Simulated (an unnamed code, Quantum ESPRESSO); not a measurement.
# H (Cmce): third-order response, part 2 of 3

Wanted: vibrational spectra of H (Cmce) from linear and non-linear response.

Quantum ESPRESSO 8.0 development, patched; DFT LDA, scalar-relativistic, plane waves, PseudoDojo norm-conserving pseudopotentials.

So far. Step 2 (A first look): A gap of 8.7 eV opens on this mesh, so the crystal is taken as an insulator; the start stands at 0.64 GPa. The relaxed cell has a, b, c = 4.002, 3.850, 3.899 Å (conventional setting).

## (5) Self-consistent run for the response

Perturbation theory inherits every error of the wavefunctions, so the threshold is set near the limit of the arithmetic. With a gap, occupations are fixed, which also allows the response to an electric field.

Contents of scf.in:

```
 &control
    calculation='scf',
    prefix='x',
    outdir='./tmp',
    pseudo_dir='./pseudo',
    tprnfor=.true.,
    tstress=.true.,
 /
 &system
    ibrav=0,
    nat=4,
    ntyp=1,
    ecutwfc=74.0,
    occupations='fixed',
    nbnd=4,
 /
 &electrons
    conv_thr=1.0d-12,
    mixing_beta=0.7,
    electron_maxstep=100,
 /
ATOMIC_SPECIES
 H       1.0080  H.upf
CELL_PARAMETERS angstrom
     2.000915568   -1.924892198    0.000000000
     2.000915568    1.924892198    0.000000000
     0.000000000    0.000000000    3.899208484
ATOMIC_POSITIONS crystal
 H      0.928099247   0.071900753   0.068762373
 H      0.428099247   0.571900753   0.431237627
 H      0.571900753   0.428099247   0.568762373
 H      0.071900753   0.928099247   0.931237627
K_POINTS automatic
 8 8 6 0 0 0
```

Command:

```console
OMP_NUM_THREADS=1 mpirun -n 2 pw.x -nk 2 -in scf.in > scf.out
```

What it wrote:

```text
[banners, grids, parts of the stress and lines that vanish by symmetry left out]
[banner, memory and clock lines left out]
Program PWSCF v.8.0dev

[...]
kinetic-energy cutoff     =      74.0000  Ry
     charge density cutoff     =     296.0000  Ry
     scf convergence threshold =      1.0E-12
[...]
Exchange-correlation= SLA-PW-NOGX-NOGC
                           (   1   4   0   0   0   0   0)
[...]
8 Sym. Ops., with inversion, found ( 4 have fractional translation)
[...]
number of k points=    84
[...]
End of self-consistent calculation
[...]
highest occupied, lowest unoccupied level (ev):    -6.2550    1.1615
!    total energy              =      -4.56779631 Ry
[...]
convergence has been achieved in   8 iterations
[...]
atom    1 type  1   force =     0.00000000   -0.00005188   -0.00005416
     atom    2 type  1   force =     0.00000000   -0.00005188    0.00005416
     atom    3 type  1   force =     0.00000000    0.00005188   -0.00005416
     atom    4 type  1   force =    -0.00000000    0.00005188    0.00005416
     Total force =     0.000150     Total SCF correction =     0.000000
[...]
total   stress  (Ry/bohr**3)                   (kbar)     P=       -0.41
[...]
XML data file, charge density, pseudopotentials, collected wavefunctions
```

Numbers from this step:

```
pressure          : -0.04100 GPa
gap on the k-mesh : 7.417 eV
```

The cell stands at -0.041 GPa, close enough for phonons.

## (6) Linear response at Γ

At q = 0 one unit cell holds all displacements; symmetry groups them into irreducible representations that are solved one by one. The response to a field gives ε∞ and the Born charges, which polar modes need. Third-order response adds the Raman tensors.

Contents of ph.in:

```
phonons
 &inputph
    prefix='x',
    outdir='./tmp',
    fildyn='g.dyn',
    tr2_ph=1.0d-18,
    epsil=.true.,
    lraman=.true.,
    elop=.true.,
 /
0.000000000000 0.000000000000 0.000000000000
```

Command:

```console
OMP_NUM_THREADS=1 mpirun -n 2 ph.x -nk 2 -in ph.in > ph.out
```

What it wrote:

```text
[banners, grids, parts of the stress and lines that vanish by symmetry left out]
[banner, memory and clock lines left out]
Program PHONON v.8.0dev

[...]
(   1q-points):
[...]
Exchange-correlation= PW
                           (   1   4   0   0   0   0   0)
[...]
kinetic-energy cut-off    =      74.0000  Ry
     charge density cut-off    =     296.0000  Ry
     convergence threshold     =      1.0E-18
[...]
Exchange-correlation= PW
                           (   1   4   0   0   0   0   0)
[...]
q = (   0.0000000   0.0000000   0.0000000 )
      9 Sym.Ops. (with q -> -q+G )
     G cutoff =  206.4052  (  17423 G-vectors)     FFT grid: ( 30, 30, 48)
     number of k points=    84
[...]
Mode symmetry, D_2h (mmm)  point group:
[...]
Dielectric constant
[...]
End of electric fields calculation
          Dielectric constant in cartesian axis
          (       1.879136555       0.000000000       0.000000000 )
          (       0.000000000       2.094805763       0.000000000 )
          (       0.000000000       0.000000000       2.093374086 )
          Effective charges (d Force / dE) in cartesian axis without acoustic sum rule applied (asr)
           atom    1  H     Mean Z*:        0.00002
      Ex  (        0.00002       -0.00000        0.00000 )
      Ey  (        0.00000        0.00002        0.03597 )
      Ez  (        0.00000        0.03702        0.00001 )
           atom    2  H     Mean Z*:        0.00002
      Ex  (        0.00002        0.00000        0.00000 )
      Ey  (        0.00000        0.00002       -0.03597 )
      Ez  (       -0.00000       -0.03702        0.00001 )
           atom    3  H     Mean Z*:        0.00002
      Ex  (        0.00002       -0.00000        0.00000 )
      Ey  (        0.00000        0.00002       -0.03597 )
      Ez  (        0.00000       -0.03702        0.00001 )
           atom    4  H     Mean Z*:        0.00002
      Ex  (        0.00002       -0.00000        0.00000 )
      Ey  (        0.00000        0.00002        0.03597 )
      Ez  (        0.00000        0.03702        0.00001 )
          Effective charges Sum: Mean:        0.00006
[...]
Effective charges (d Force / dE) in cartesian axis with asr applied:
           atom    1  H     Mean Z*:        0.00000
[...]
atom    2  H     Mean Z*:       -0.00000
[...]
atom    3  H     Mean Z*:        0.00000
[...]
atom    4  H     Mean Z*:        0.00000
[...]
Dielectric constant from finite-differences
          (       1.879129196      -0.000000000       0.000000000 )
          (       0.000000000       2.094784077       0.000000000 )
          (       0.000000000       0.000000000       2.093362561 )
[...]
(       0.000000000       0.000000000      -0.000000000 )
          (       0.000000000       0.000000000      -0.000000000 )
          (      -0.000000000       0.000000000       0.000000000 )
          (       0.000000000       0.000000000      -0.000000000 )
          (       0.000000000       0.000000000      -0.000000000 )
          (       0.000000000      -0.000000000       0.000000000 )
          (       0.000000000       0.000000000       0.000000000 )
          (       0.000000000       0.000000000       0.000000000 )
[...]
(       0.000000000      -0.582104978      -0.150784711 )
          (       0.000000000      -0.150784711      -0.386353352 )
          (      -0.291231357       0.000000000       0.000000000 )
          (       0.000000000      -0.364845033      -0.147420941 )
          (       0.000000000      -0.147420941      -0.575968563 )
[...]
Representation #   1 mode #   1
[...]
End of self-consistent calculation
     Convergence has been achieved
     Representation #   2 mode #   2
[...]
End of self-consistent calculation
     Convergence has been achieved
     Representation #   3 mode #   3
[...]
End of self-consistent calculation
     Convergence has been achieved
     Representation #   4 mode #   4
[...]
End of self-consistent calculation
     Convergence has been achieved
[...]
Convergence has been achieved
[...]
Convergence has been achieved
[...]
Convergence has been achieved
[...]
Convergence has been achieved
[...]
Convergence has been achieved
[...]
Convergence has been achieved
     Representation #  11 mode #  11
[...]
End of self-consistent calculation
     Convergence has been achieved
     Representation #  12 mode #  12
[...]
End of self-consistent calculation
     Convergence has been achieved
[...]
Dielectric constant in cartesian axis
          (       1.879136555       0.000000000       0.000000000 )
          (       0.000000000       2.094805763       0.000000000 )
          (       0.000000000       0.000000000       2.093374086 )
          Effective charges (d Force / dE) in cartesian axis without acoustic sum rule applied (asr)
           atom    1  H     Mean Z*:        0.00002
      Ex  (        0.00002       -0.00000        0.00000 )
      Ey  (        0.00000        0.00002        0.03597 )
      Ez  (        0.00000        0.03702        0.00001 )
           atom    2  H     Mean Z*:        0.00002
      Ex  (        0.00002        0.00000        0.00000 )
      Ey  (        0.00000        0.00002       -0.03597 )
      Ez  (       -0.00000       -0.03702        0.00001 )
           atom    3  H     Mean Z*:        0.00002
      Ex  (        0.00002       -0.00000        0.00000 )
      Ey  (        0.00000        0.00002       -0.03597 )
      Ez  (        0.00000       -0.03702        0.00001 )
           atom    4  H     Mean Z*:        0.00002
      Ex  (        0.00002       -0.00000        0.00000 )
      Ey  (        0.00000        0.00002        0.03597 )
      Ez  (        0.00000        0.03702        0.00001 )
          Effective charges Sum: Mean:        0.00006
[...]
Effective charges (d Force / dE) in cartesian axis with asr applied:
           atom    1  H     Mean Z*:        0.00000
[...]
atom    2  H     Mean Z*:       -0.00000
[...]
atom    3  H     Mean Z*:        0.00000
[...]
atom    4  H     Mean Z*:        0.00000
[...]
q = (    0.000000000   0.000000000   0.000000000 )
[...]
freq (    1) =       0.047619 [THz] =       1.588406 [cm-1]
     freq (    2) =       0.049258 [THz] =       1.643075 [cm-1]
     freq (    3) =       0.059989 [THz] =       2.001029 [cm-1]
     freq (    4) =       3.868975 [THz] =     129.055105 [cm-1]
     freq (    5) =       6.223935 [THz] =     207.608136 [cm-1]
     freq (    6) =       8.113980 [THz] =     270.653225 [cm-1]
     freq (    7) =       8.558342 [THz] =     285.475568 [cm-1]
     freq (    8) =       8.908058 [THz] =     297.140832 [cm-1]
     freq (    9) =      10.265980 [THz] =     342.436228 [cm-1]
     freq (   10) =      11.286895 [THz] =     376.490289 [cm-1]
     freq (   11) =     121.767739 [THz] =    4061.734572 [cm-1]
     freq (   12) =     123.065370 [THz] =    4105.018873 [cm-1]
[...]
Mode symmetry, D_2h (mmm)  point group:
     freq (   1-   1) =          1.6  [cm-1]   --> B_3u            I
     freq (   2-   2) =          1.6  [cm-1]   --> B_1u            I
     freq (   3-   3) =          2.0  [cm-1]   --> B_2u            I
     freq (   4-   4) =        129.1  [cm-1]   --> B_1g            R
     freq (   5-   5) =        207.6  [cm-1]   --> A_g             R
     freq (   6-   6) =        270.7  [cm-1]   --> A_u
     freq (   7-   7) =        285.5  [cm-1]   --> B_1u            I
     freq (   8-   8) =        297.1  [cm-1]   --> B_3g            R
     freq (   9-   9) =        342.4  [cm-1]   --> B_3u            I
     freq (  10-  10) =        376.5  [cm-1]   --> B_2g            R
     freq (  11-  11) =       4061.7  [cm-1]   --> A_g             R
     freq (  12-  12) =       4105.0  [cm-1]   --> B_2g            R
```

This step gave:

| Property | Result |
| --- | --- |
| miss of the charge sum rule | 8.00e-5 e |
| largest acoustic frequency at the zone centre before the sum rule | 2 cm⁻¹ |
| highest optical zone-centre mode (no LO-TO term) | 4105 cm⁻¹ |
| lowest optical zone-centre mode | 129.1 cm⁻¹ |
| mean high-frequency dielectric constant | 2.022 |

Born charge (rows field, columns displacement), before the sum rule (e), principal values of the symmetric part by kind of site:

| atom | atoms with these values | low | middle | high | mean |
| --- | --- | --- | --- | --- | --- |
| H1 | 4 | -0.0365 | 0.0000 | 0.0365 | 0.0000 |

In full for H1:

```
0.0000 0.0000 0.0000
0.0000 0.0000 0.0360
0.0000 0.0370 0.0000
```

High-frequency dielectric tensor:

```
1.88 0.00 0.00
0.00 2.09 0.00
0.00 0.00 2.09
```

The acoustic modes at Γ come out as far as 2.0 cm⁻¹ from zero, where they should vanish, a small numerical error; the Born charges miss their sum rule by 8.0e-5 e, which is good.

## (7) Modes with the sum rule

A rigid shift of the crystal must cost nothing, but grids and finite bases break this; the acoustic sum rule is imposed before the matrix is diagonalised again.

Contents of dynmat.in:

```
 &input
    fildyn='g.dyn',
    asr='crystal',
    fileig='dynmat.eig',
    lperm=.true.,
 /
```

Command:

```console
dynmat.x -in dynmat.in > dynmat.out
```

What it wrote:

```text
[banner, memory and clock lines left out]
Program DYNMAT v.8.0dev

     Reading Dynamical Matrix from file g.dyn
     ...Force constants read
     ...epsilon and Z* read
     ...Raman cross sections read
     Acoustic Sum Rule: || Z*(ASR) - Z*(orig)|| =    5.332077E-05
     Acoustic Sum Rule: ||dyn(ASR) - dyn(orig)||=    4.566180E-07
     A direction for q was not specified:TO-LO splitting will be absent

     Polarizability (A^3 units)
     multiply by 0.745816 for Clausius-Mossotti correction (not under assume_isolated = 'mt')
         2.101300    0.000000    0.000000
         0.000000    2.616790    0.000000
         0.000000    0.000000    2.613368

     IR activities are in (D/A)^2/amu units
     Raman activities are in A^4/amu units
     multiply Raman by 0.309405 for Clausius-Mossotti correction (not under assume_isolated = 'mt')

# mode   [cm-1]    [THz]      IR          Raman   depol.fact
    1     -0.00   -0.0000    0.0000         0.0000    0.7488
    2     -0.00   -0.0000    0.0000         0.0000    0.7491
    3      0.00    0.0000    0.0000         0.0000    0.7500
    4    129.06    3.8690    0.0000        26.2169    0.7500
    5    207.61    6.2239    0.0000        35.2175    0.7500
    6    270.65    8.1140    0.0000         0.0000    0.7500
    7    285.48    8.5583    0.1255         0.0000    0.7499
    8    297.14    8.9081    0.0000        28.1628    0.7500
    9    342.44   10.2660    0.1184         0.0000    0.7480
   10    376.49   11.2869    0.0000         0.0001    0.7500
   11   4061.73  121.7677    0.0000      1305.0765    0.0123
   12   4105.02  123.0654    0.0000        75.6026    0.7500

Electronic dielectric permittivity tensor (relative, adimensional)
         1.879137    0.000000    0.000000
         0.000000    2.094806    0.000000
         0.000000    0.000000    2.093374

 ... with zone-center polar mode contributions
         1.879137    0.000000    0.000000
         0.000000    2.166519   -0.000000
         0.000000   -0.000000    2.202713

)
[end of the log left out, with the tail of the file of modes that dynmat.x writes under the same name]
```

Unit eigenvectors of the mass-weighted matrix after the sum rule; no LO-TO term. Modes at Γ:

| mode | frequency (cm⁻¹) | symmetry |
| --- | --- | --- |
| 1 | 0.0 | acoustic |
| 2 | 0.0 | acoustic |
| 3 | 0.0 | acoustic |
| 4 | 129.1 | B1g |
| 5 | 207.6 | Ag |
| 6 | 270.6 | Au |
| 7 | 285.5 | B1u |
| 8 | 297.1 | B3g |
| 9 | 342.4 | B3u |
| 10 | 376.5 | B2g |
| 11 | 4061.7 | Ag |
| 12 | 4105.0 | B2g |

Displacements in mode 4 (129.1 cm⁻¹), the largest set to 1:
```
H1   1.00  0.00  0.00
H2   1.00  0.00  0.00
H3  -1.00  0.00  0.00
H4  -1.00  0.00  0.00
```

Displacements in mode 8 (297.1 cm⁻¹), the largest set to 1:
```
H1   1.00  0.00  0.00
H2  -1.00  0.00  0.00
H3   1.00  0.00  0.00
H4  -1.00  0.00  0.00
```

Degenerate modes summed. Lines of the Raman spectrum (strongest = 100):

| position (cm⁻¹) | label | Raman activity, relative |
| --- | --- | --- |
| 129 | B1g | 2.0 |
| 208 | Ag | 2.7 |
| 271 | Au | 0.0 |
| 285 | B1u | 0.0 |
| 297 | B3g | 2.2 |
| 342 | B3u | 0.0 |
| 376 | B2g | 0.0 |
| 4062 | Ag | 100 |
| 4105 | B2g | 5.8 |

The rule moves no optical mode by more than 0.1 cm⁻¹.

## (8) Sum rules set otherwise: a sum rule for molecules or wires on a crystal

This rule also removes rotations, which suits wires and not a crystal; it is tried to see the harm.

Contents of dynmat.in:

```
 &input
    fildyn='g.dyn',
    asr='one-dim',
    fileig='dynmat.eig',
    lperm=.true.,
 /
```

Command:

```console
dynmat.x -in dynmat.in > dynmat.out
```

What it wrote:

```text
[banner, memory and clock lines left out]
Program DYNMAT v.8.0dev

     Reading Dynamical Matrix from file g.dyn
     ...Force constants read
     ...epsilon and Z* read
     ...Raman cross sections read
asr rotation axis in 1D system=    3
     For the rotational sum rules    3 atoms are taken in another cell, next to their neighbours
     Acoustic Sum Rule: || Z*(ASR) - Z*(orig)|| =    5.332077E-05
     Acoustic Sum Rule: ||dyn(ASR) - dyn(orig)||=    5.503279E-03
     Message from routine dynmat:
     WARNING: the charges keep any dipole. Ignore the strengths of the modes set to zero; with q typed a rigid rotation may get a frequency
     A direction for q was not specified:TO-LO splitting will be absent

     Polarizability (A^3 units)
     multiply by 0.745816 for Clausius-Mossotti correction (not under assume_isolated = 'mt')
         2.101300    0.000000    0.000000
         0.000000    2.616790    0.000000
         0.000000    0.000000    2.613368

     IR activities are in (D/A)^2/amu units
     Raman activities are in A^4/amu units
     multiply Raman by 0.309405 for Clausius-Mossotti correction (not under assume_isolated = 'mt')

# mode   [cm-1]    [THz]      IR          Raman   depol.fact
    1     -0.00   -0.0000    0.0000         0.0010    0.7500
    2     -0.00   -0.0000    0.0000         0.2634    0.7500
    3     -0.00   -0.0000    0.0000         1.5978    0.7500
    4      0.00    0.0000    0.0000         0.1406    0.7500
    5    144.84    4.3422    0.0000        24.2140    0.7500
    6    207.61    6.2239    0.0000        35.2175    0.7500
    7    285.48    8.5583    0.1255         0.0000    0.7498
    8    297.14    8.9081    0.0000        28.1628    0.7500
    9    342.44   10.2660    0.1184         0.0000    0.7445
   10    376.49   11.2869    0.0000         0.0001    0.7500
   11   4061.73  121.7677    0.0000      1305.0765    0.0123
   12   4105.02  123.0654    0.0000        75.6026    0.7500

Electronic dielectric permittivity tensor (relative, adimensional)
         1.879137    0.000000    0.000000
         0.000000    2.094806    0.000000
         0.000000    0.000000    2.093374

 ... with zone-center polar mode contributions
         1.879137    0.000000    0.000000
         0.000000    2.166519   -0.000000
         0.000000   -0.000000    2.202713

[end of the log left out, with the tail of the file of modes that dynmat.x writes under the same name]
```

The run ended normally, but on settings that are not sound.

The fault: a sum rule for molecules or wires on a crystal; 1 optical mode is projected out to zero frequency, as if it were a rotation.

For a crystal the rule has to be 'simple' or 'crystal'.

Zone-centre frequencies as printed; negative means imaginary. Modes:

| mode | frequency (cm⁻¹) |
| --- | --- |
| 1 | 0 |
| 2 | 0 |
| 3 | 0 |
| 4 | 0 |
| 5 | 144.8 |
| 6 | 207.6 |
| 7 | 285.5 |
| 8 | 297.1 |
| 9 | 342.4 |
| 10 | 376.5 |
| 11 | 4062 |
| 12 | 4105 |

## (9) Sum rules set otherwise (asr no)

Without the rule the raw error of the acoustic modes shows.

Contents of dynmat.in:

```
 &input
    fildyn='g.dyn',
    asr='no',
    fileig='dynmat.eig',
    lperm=.true.,
 /
```

Command:

```console
dynmat.x -in dynmat.in > dynmat.out
```

What it wrote:

```text
[banner, memory and clock lines left out]
Program DYNMAT v.8.0dev

     Reading Dynamical Matrix from file g.dyn
     ...Force constants read
     ...epsilon and Z* read
     ...Raman cross sections read
     A direction for q was not specified:TO-LO splitting will be absent

     Polarizability (A^3 units)
     multiply by 0.745816 for Clausius-Mossotti correction (not under assume_isolated = 'mt')
         2.101300    0.000000    0.000000
         0.000000    2.616790    0.000000
         0.000000    0.000000    2.613368

     IR activities are in (D/A)^2/amu units
     Raman activities are in A^4/amu units
     multiply Raman by 0.309405 for Clausius-Mossotti correction (not under assume_isolated = 'mt')

# mode   [cm-1]    [THz]      IR          Raman   depol.fact
    1      1.54    0.0460    0.0000         0.0000    0.7471
    2      1.62    0.0485    0.0000         0.0000    0.7500
    3      2.02    0.0604    0.0000         0.0000    0.7500
    4    129.06    3.8690    0.0000        26.2169    0.7500
    5    207.61    6.2239    0.0000        35.2175    0.7500
    6    270.65    8.1140    0.0000         0.0000    0.7438
    7    285.48    8.5583    0.1255         0.0000    0.7492
    8    297.14    8.9081    0.0000        28.1628    0.7500
    9    342.44   10.2660    0.1184         0.0000    0.7500
   10    376.49   11.2869    0.0000         0.0001    0.7500
   11   4061.73  121.7677    0.0000      1305.0765    0.0123
   12   4105.02  123.0654    0.0000        75.6026    0.7500

Electronic dielectric permittivity tensor (relative, adimensional)
         1.879137    0.000000    0.000000
         0.000000    2.094806    0.000000
         0.000000    0.000000    2.093374

 ... with zone-center polar mode contributions
         1.879137   -0.000000    0.000000
        -0.000000    2.166519   -0.000000
         0.000000   -0.000000    2.202713

[end of the log left out, with the tail of the file of modes that dynmat.x writes under the same name]
```

Numbers from this step:

```
largest acoustic frequency at the zone centre before the sum rule : 2.02 cm⁻¹
```

Zone-centre frequencies as printed; negative means imaginary. Modes:

| mode | frequency (cm⁻¹) |
| --- | --- |
| 1 | 1.54 |
| 2 | 1.62 |
| 3 | 2.02 |
| 4 | 129.1 |
| 5 | 207.6 |
| 6 | 270.6 |
| 7 | 285.5 |
| 8 | 297.1 |
| 9 | 342.4 |
| 10 | 376.5 |
| 11 | 4062 |
| 12 | 4105 |

Against the first rule no mode moves by more than 2.1 cm⁻¹.

(Continued in part 3 of 3.)

[Host names and launcher messages were left out of these logs when they were recorded.]

[Logs are printed without paths, hosts, clocks, repeated set-up lines and the standing remarks that a program may print on its own settings, such as how far it seeks lower states.]

[Hosts, paths, dates, database ids (printed as entryN), source tags and the programs' standing remarks are cut or masked in the printed files.]
